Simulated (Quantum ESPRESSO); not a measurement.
# CaF2 (Fm-3m): a volume series of phonon spectra, part 2 of 8

Wanted: mode Grüneisen parameters of CaF2 and a free-energy fit over volumes.

Experimental results on record:
- heat capacity C_P per formula unit 68.7 J/mol/K near room temperature (given in “High-Throughput Prediction of Finite-Temperature Properties using the Quasi-Harmonic Approximation”, 2016, arXiv:1603.06924)

Quantum ESPRESSO 7.5; DFT LDA, scalar-relativistic, plane waves, PseudoDojo norm-conserving pseudopotentials.

So far. Step 2 (A first coarse run): The start is under -6.8 GPa at this level and looks like an insulator or semiconductor on this mesh.

### 3. Relaxation

Phonons are second derivatives about a minimum, so cell and atoms are relaxed first, inside the symmetry of the start.

The input, relax.in:

```
&control
   calculation = 'vc-relax'
   prefix = 'x'
   outdir = './tmp'
   pseudo_dir = './pseudo'
   tprnfor = .true.
   tstress = .true.
   forc_conv_thr = 2.0d-05
   etot_conv_thr = 1.0d-07
   nstep = 40
/
&system
   ibrav = 0
   nat = 3
   ntyp = 2
   ecutwfc = 84.0
   occupations = 'fixed'
   nbnd = 14
/
&electrons
   conv_thr = 1.0d-11
   mixing_beta = 0.7
   electron_maxstep = 100
/
&ions
/
&cell
   press_conv_thr = 0.1
/
ATOMIC_SPECIES
 Ca     40.0780  Ca.upf
 F      18.9984  F.upf
CELL_PARAMETERS angstrom
     0.000000000    2.731000000    2.731000000
     2.731000000    0.000000000    2.731000000
     2.731000000    2.731000000    0.000000000
ATOMIC_POSITIONS crystal
 Ca     0.000000000   0.000000000   0.000000000
 F      0.250000000   0.250000000   0.250000000
 F      0.750000000   0.750000000   0.750000000
K_POINTS automatic
 8 8 8 0 0 0
```

On the command line:

```sh
OMP_NUM_THREADS=1 mpirun -n 4 pw.x -nk 4 -in relax.in > relax.out
```

Log:

```text
[banner, memory and clock lines left out]
Program PWSCF v.7.5

     Message from routine setup:
     using ibrav=0 with symmetry is DISCOURAGED, use correct ibrav instead

     G-vector sticks info

     bravais-lattice index     =            0
     lattice parameter (alat)  =       7.2985  a.u.
     unit-cell volume          =     274.9107 (a.u.)^3
     number of atoms/cell      =            3
     number of atomic types    =            2
     number of electrons       =        24.00
     number of Kohn-Sham states=           14
     kinetic-energy cutoff     =      84.0000  Ry
     charge density cutoff     =     336.0000  Ry
     scf convergence threshold =      1.0E-11
     mixing beta               =       0.7000
     number of iterations used =            8  plain     mixing
     energy convergence thresh.=      1.0E-07
     force convergence thresh. =      2.0E-05
     press convergence thresh. =      1.0E-01
     Exchange-correlation= SLA  PW   NOGX NOGC
                           (   1   4   0   0   0   0   0)
     nstep                     =           40

     celldm(1)=   7.298533  celldm(2)=   0.000000  celldm(3)=   0.000000
     celldm(4)=   0.000000  celldm(5)=   0.000000  celldm(6)=   0.000000

     crystal axes: (cart. coord. in units of alat)
               a(1) = (   0.000000   0.707107   0.707107 )
               a(2) = (   0.707107   0.000000   0.707107 )
               a(3) = (   0.707107   0.707107   0.000000 )

     reciprocal axes: (cart. coord. in units 2 pi/alat)
               b(1) = ( -0.707107  0.707107  0.707107 )
               b(2) = (  0.707107 -0.707107  0.707107 )
               b(3) = (  0.707107  0.707107 -0.707107 )

     PseudoPot. # 1 for Ca read from file:
     ./pseudo/Ca.upf
     Pseudo is Norm-conserving + core correction, Zval = 10.0
     Using radial grid of 1724 points,  6 beta functions with:
                l(1) =   0
                l(2) =   0
                l(3) =   1
                l(4) =   1
                l(5) =   2
                l(6) =   2

     PseudoPot. # 2 for F  read from file:
     ./pseudo/F.upf
     Pseudo is Norm-conserving + core correction, Zval =  7.0
     Using radial grid of  824 points,  5 beta functions with:
                l(1) =   0
                l(2) =   0
                l(3) =   1
                l(4) =   1
                l(5) =   2

     atomic species   valence    mass     pseudopotential
     Ca               10.00    40.07800     Ca( 1.00)
     F                 7.00    18.99840     F ( 1.00)

     48 Sym. Ops., with inversion, found

   Cartesian axes

     site n.     atom                  positions (alat units)
         1        Ca     tau(   1) = (   0.0000000   0.0000000   0.0000000  )
         2        F      tau(   2) = (   0.3535534   0.3535534   0.3535534  )
         3        F      tau(   3) = (   1.0606602   1.0606602   1.0606602  )

     number of k points=    29
                       cart. coord. in units 2pi/alat
        k(    1) = (   0.0000000   0.0000000   0.0000000), wk =   0.0039062
        k(    2) = (   0.0883883   0.0883883  -0.0883883), wk =   0.0312500
        k(    3) = (   0.1767767   0.1767767  -0.1767767), wk =   0.0312500
        k(    4) = (   0.2651650   0.2651650  -0.2651650), wk =   0.0312500
        k(    5) = (  -0.3535534  -0.3535534   0.3535534), wk =   0.0156250
        k(    6) = (   0.1767767   0.0000000   0.0000000), wk =   0.0234375
        k(    7) = (   0.2651650   0.0883883  -0.0883883), wk =   0.0937500
        k(    8) = (   0.3535534   0.1767767  -0.1767767), wk =   0.0937500
        k(    9) = (  -0.2651650  -0.4419417   0.4419417), wk =   0.0937500
        k(   10) = (  -0.1767767  -0.3535534   0.3535534), wk =   0.0937500
        k(   11) = (  -0.0883883  -0.2651650   0.2651650), wk =   0.0937500
        k(   12) = (   0.0000000  -0.1767767   0.1767767), wk =   0.0468750
        k(   13) = (   0.3535534   0.0000000   0.0000000), wk =   0.0234375
        k(   14) = (   0.4419417   0.0883883  -0.0883883), wk =   0.0937500
        k(   15) = (  -0.1767767  -0.5303301   0.5303301), wk =   0.0937500
        k(   16) = (  -0.0883883  -0.4419417   0.4419417), wk =   0.0937500
[...]
Dense  grid:    28571 G-vectors     FFT dimensions: (  45,  45,  45)

     Initial potential from superposition of free atoms

     starting charge      23.9957, renormalised to      24.0000
     Starting wfcs are   13 randomized atomic wfcs +    1 random wfcs

     per-process dynamical memory:    27.5 Mb

     Self-consistent Calculation

     iteration #  1     ecut=    84.00 Ry     beta= 0.70
     Davidson diagonalization with overlap
     ethr =  1.00E-02,  avg # of iterations =  6.5

     total energy              =    -176.04343929 Ry
     estimated scf accuracy    <       0.31202978 Ry

     iteration #  2     ecut=    84.00 Ry     beta= 0.70
     Davidson diagonalization with overlap
     ethr =  1.30E-03,  avg # of iterations =  4.3

     total energy              =    -176.13540231 Ry
     estimated scf accuracy    <       0.31770284 Ry

     iteration #  3     ecut=    84.00 Ry     beta= 0.70
     Davidson diagonalization with overlap
     ethr =  1.30E-03,  avg # of iterations =  2.0

     total energy              =    -176.19751235 Ry
     estimated scf accuracy    <       0.00198052 Ry

     iteration #  4     ecut=    84.00 Ry     beta= 0.70
     Davidson diagonalization with overlap
     ethr =  8.25E-06,  avg # of iterations = 10.0

     total energy              =    -176.20089762 Ry
     estimated scf accuracy    <       0.00338360 Ry

     iteration #  5     ecut=    84.00 Ry     beta= 0.70
     Davidson diagonalization with overlap
     ethr =  8.25E-06,  avg # of iterations =  2.0

     total energy              =    -176.20061874 Ry
     estimated scf accuracy    <       0.00103346 Ry

     iteration #  6     ecut=    84.00 Ry     beta= 0.70
     Davidson diagonalization with overlap
     ethr =  4.31E-06,  avg # of iterations =  2.7

     total energy              =    -176.20074569 Ry
     estimated scf accuracy    <       0.00006628 Ry

     iteration #  7     ecut=    84.00 Ry     beta= 0.70
     Davidson diagonalization with overlap
     ethr =  2.76E-07,  avg # of iterations =  6.4

     total energy              =    -176.20077886 Ry
     estimated scf accuracy    <       0.00000011 Ry

     iteration #  8     ecut=    84.00 Ry     beta= 0.70
     Davidson diagonalization with overlap
     c_bands:  1 eigenvalues not converged
     ethr =  4.49E-10,  avg # of iterations =  5.8

     total energy              =    -176.20077878 Ry
[...]
48 Sym. Ops., with inversion, found

   Cartesian axes

     site n.     atom                  positions (alat units)
         1        Ca     tau(   1) = (   0.0000000   0.0000000  -0.0000000  )
         2        F      tau(   2) = (   0.3443887   0.3443887   0.3443887  )
         3        F      tau(   3) = (   1.0331660   1.0331660   1.0331660  )

     number of k points=    29
                       cart. coord. in units 2pi/alat
[...]
k(   22) = (   0.3629620   0.1814810   0.0000000), wk =   0.0937500
        k(   23) = (  -0.2722215  -0.4537025   0.6351835), wk =   0.1875000
        k(   24) = (  -0.1814810  -0.3629620   0.5444430), wk =   0.0937500
        k(   25) = (  -0.1814810  -0.5444430   0.7259240), wk =   0.0937500
        k(   26) = (  -0.0907405  -0.4537025   0.6351835), wk =   0.1875000
        k(   27) = (   0.0000000  -0.3629620   0.5444430), wk =   0.0937500
        k(   28) = (  -0.7259240   0.1814810   0.0000000), wk =   0.0468750
        k(   29) = (  -0.7259240   0.3629620   0.0000000), wk =   0.0234375

     Dense  grid:    26469 G-vectors     FFT dimensions: (  45,  45,  45)

     Initial potential from superposition of free atoms

     starting charge      23.9957, renormalised to      24.0000
     Starting wfcs are   13 randomized atomic wfcs +    1 random wfcs

     per-process dynamical memory:    28.3 Mb

     Self-consistent Calculation

[...]
c_bands:  1 eigenvalues not converged
     c_bands:  1 eigenvalues not converged
     c_bands:  1 eigenvalues not converged
     c_bands:  2 eigenvalues not converged
[...]
total energy              =    -176.20587031 Ry
[...]
iteration #  7     ecut=    84.00 Ry     beta= 0.70
     Davidson diagonalization with overlap
     ethr =  4.87E-09,  avg # of iterations =  5.0

     total energy              =    -176.20587437 Ry
     estimated scf accuracy    <       0.00000005 Ry

     iteration #  8     ecut=    84.00 Ry     beta= 0.70
     Davidson diagonalization with overlap
     ethr =  2.20E-10,  avg # of iterations =  2.7

     total energy              =    -176.20587433 Ry
     estimated scf accuracy    <       0.00000010 Ry

     iteration #  9     ecut=    84.00 Ry     beta= 0.70
     Davidson diagonalization with overlap
     ethr =  2.20E-10,  avg # of iterations =  2.1

     total energy              =    -176.20587435 Ry
     estimated scf accuracy    <          8.7E-10 Ry

     iteration # 10     ecut=    84.00 Ry     beta= 0.70
     Davidson diagonalization with overlap
     ethr =  3.65E-12,  avg # of iterations =  4.3

     total energy              =    -176.20587435 Ry
     estimated scf accuracy    <          6.3E-11 Ry

     iteration # 11     ecut=    84.00 Ry     beta= 0.70
     Davidson diagonalization with overlap
     ethr =  2.62E-13,  avg # of iterations =  2.2

     total energy              =    -176.20587435 Ry
     estimated scf accuracy    <          4.6E-12 Ry

     iteration # 12     ecut=    84.00 Ry     beta= 0.70
     Davidson diagonalization with overlap
     ethr =  1.00E-13,  avg # of iterations =  2.8

     total energy              =    -176.20587435 Ry
     estimated scf accuracy    <          1.4E-12 Ry

     iteration # 13     ecut=    84.00 Ry     beta= 0.70
     Davidson diagonalization with overlap
     ethr =  1.00E-13,  avg # of iterations =  1.0

     total energy              =    -176.20587435 Ry
     estimated scf accuracy    <          2.9E-13 Ry

     iteration # 14     ecut=    84.00 Ry     beta= 0.70
     Davidson diagonalization with overlap
     ethr =  1.00E-13,  avg # of iterations =  1.0

     End of self-consistent calculation

          k = 0.0000 0.0000 0.0000 (  3287 PWs)   bands (ev):

[...]
k = 0.0907 0.0907-0.0907 (  3317 PWs)   bands (ev):

[...]
k = 0.1815 0.1815-0.1815 (  3317 PWs)   bands (ev):

[...]
k = 0.2722 0.2722-0.2722 (  3305 PWs)   bands (ev):

[...]
k = 0.1815 0.0000 0.0000 (  3307 PWs)   bands (ev):

[...]
k = 0.2722 0.0907-0.0907 (  3311 PWs)   bands (ev):

[...]
k = 0.3630 0.1815-0.1815 (  3300 PWs)   bands (ev):

[...]
k =-0.0907-0.2722 0.2722 (  3319 PWs)   bands (ev):

[...]
k = 0.0000-0.1815 0.1815 (  3303 PWs)   bands (ev):

[...]
k = 0.3630 0.0000 0.0000 (  3327 PWs)   bands (ev):

[...]
k = 0.4537 0.0907-0.0907 (  3311 PWs)   bands (ev):

[...]
k =-0.1815-0.5444 0.5444 (  3295 PWs)   bands (ev):

[...]
k =-0.0907-0.4537 0.4537 (  3290 PWs)   bands (ev):

[...]
k = 0.0000-0.3630 0.3630 (  3310 PWs)   bands (ev):

[...]
k = 0.5444 0.0000-0.0000 (  3310 PWs)   bands (ev):

[...]
k =-0.0907-0.6352 0.6352 (  3297 PWs)   bands (ev):

[...]
k = 0.0000-0.5444 0.5444 (  3282 PWs)   bands (ev):

[...]
k =-0.7259 0.0000 0.0000 (  3306 PWs)   bands (ev):

[...]
k = 0.3630 0.1815 0.0000 (  3314 PWs)   bands (ev):

   -31.3355 -16.1246 -15.2952 -12.6204 -12.5339 -12.1320   1.5500   1.8282
[...]
k =-0.2722-0.4537 0.6352 (  3301 PWs)   bands (ev):

   -31.3194 -16.0974 -15.5559 -12.6456 -12.4134 -12.0505   1.5684   1.7439
[...]
k =-0.1815-0.3630 0.5444 (  3298 PWs)   bands (ev):

   -31.3128 -16.0243 -15.7280 -12.6568 -12.3529 -12.0225   1.5745   1.6511
[...]
k =-0.1815-0.5444 0.7259 (  3311 PWs)   bands (ev):

   -31.3129 -16.2116 -15.4740 -12.6872 -12.5172 -11.8959   1.1993   1.7194
     2.0524   3.1531   3.3318   3.4525  12.2172  13.8782

          k =-0.0907-0.4537 0.6352 (  3298 PWs)   bands (ev):

   -31.3062 -16.0848 -15.7302 -12.6971 -12.3247 -11.9693   1.1816   1.6275
     2.3205   2.8822   3.3985   3.5603  12.2408  13.8208

          k = 0.0000-0.3630 0.5444 (  3293 PWs)   bands (ev):

   -31.3090 -15.9679 -15.8354 -12.6780 -12.1744 -12.1415   1.3789   1.5622
     2.5427   2.5764   3.2880   3.5443  12.3486  13.6803

          k =-0.7259 0.1815 0.0000 (  3308 PWs)   bands (ev):

   -31.3035 -16.2447 -15.5444 -12.7161 -12.5131 -11.7970   0.8832   1.7967
     2.1705   3.1271   3.3886   3.7238  12.0336  13.7907

          k =-0.7259 0.3630 0.0000 (  3268 PWs)   bands (ev):

   -31.3035 -15.9304 -15.9304 -12.7185 -12.1176 -12.1176   1.2508   1.4092
     2.6275   2.6275   3.4436   3.6646  12.2346  13.8217

     highest occupied, lowest unoccupied level (ev):     3.7681   11.1951

!    total energy              =    -176.20587435 Ry
     estimated scf accuracy    <          3.8E-15 Ry

     The total energy is the sum of the following terms:
     one-electron contribution =     -59.30584760 Ry
     hartree contribution      =      42.75556069 Ry
     xc contribution           =     -36.40883994 Ry
     ewald contribution        =    -123.24674750 Ry

     convergence has been achieved in  14 iterations

     Forces acting on atoms (cartesian axes, Ry/au):

     atom    1 type  1   force =    -0.00000000    0.00000000    0.00000000
     atom    2 type  2   force =     0.00000000   -0.00000000   -0.00000000
     atom    3 type  2   force =    -0.00000000    0.00000000    0.00000000

     Total force =     0.000000     Total SCF correction =     0.000000

     Computing stress (Cartesian axis) and pressure

          total   stress  (Ry/bohr**3)                   (kbar)     P=       -0.10
  -0.00000071   0.00000000  -0.00000000           -0.10        0.00       -0.00
  -0.00000000  -0.00000071  -0.00000000           -0.00       -0.10       -0.00
  -0.00000000  -0.00000000  -0.00000071           -0.00       -0.00       -0.10

     XML data file, charge density, pseudopotentials, collected wavefunctions
```

Elapsed: 58 s, on 4 MPI ranks of Arm Neoverse V1, shared host; 3.9 min of CPU time.

Relaxation path:

| step | energy less that of the first step (eV) | largest force (eV/Å) | volume (Å³) |
| --- | --- | --- | --- |
| 1 | 0.0000 | 0.0000 | 40.74 |
| 2 | -0.0467 | 0.0000 | 39.36 |
| 3 | -0.0689 | 0.0000 | 37.40 |
| 4 | -0.0694 | 0.0000 | 37.67 |
| 5 | -0.0694 | 0.0000 | 37.65 |
| 6 | -0.0694 | 0.0000 | 37.65 |
| 7 | -0.0693 | 0.0000 | 37.65 |

| conventional cell, symmetrised | before | after | change |
| --- | --- | --- | --- |
| a (Å) | 5.462 | 5.320 | -2.6 % |
| b (Å) | 5.462 | 5.320 | -2.6 % |
| c (Å) | 5.462 | 5.320 | -2.6 % |
| volume (Å³/atom) | 13.58 | 12.55 | -7.6 % |

Final coordinates:

```cif
data_structure
_symmetry_space_group_name_H-M 'P 1'
_symmetry_Int_Tables_number 1
_cell_length_a 3.7621
_cell_length_b 3.7621
_cell_length_c 3.7621
_cell_angle_alpha 60.000
_cell_angle_beta 60.000
_cell_angle_gamma 60.000
_cell_volume 37.65
loop_
_atom_site_label
_atom_site_type_symbol
_atom_site_fract_x
_atom_site_fract_y
_atom_site_fract_z
_atom_site_occupancy
Ca1 Ca 0.00000 0.00000 0.00000 1
F2 F 0.25000 0.25000 0.25000 1
F3 F 0.75000 0.75000 0.75000 1
```

This step gave:

```yaml
volume_per_atom: 12.55 Å³
pressure: -0.01 GPa
gap_on_the_k_mesh: 7.427 eV
```

After the last step pw.x solved the final cell once more on a basis chosen for it, which moves the energy without moving the atoms.

(Continued in part 3 of 8.)

[Logs are printed without paths, hosts, clocks, repeated set-up lines and the standing remarks that a program may print on its own settings, such as how far it seeks lower states.]

[Hosts, paths, dates, database ids (printed as entryN), source tags and the programs' standing remarks are cut or masked in the printed files.]

[A step with changed settings may run another functional than the one named; its input shows which.]

[Of the runs on displaced cells, only some may be shown.]
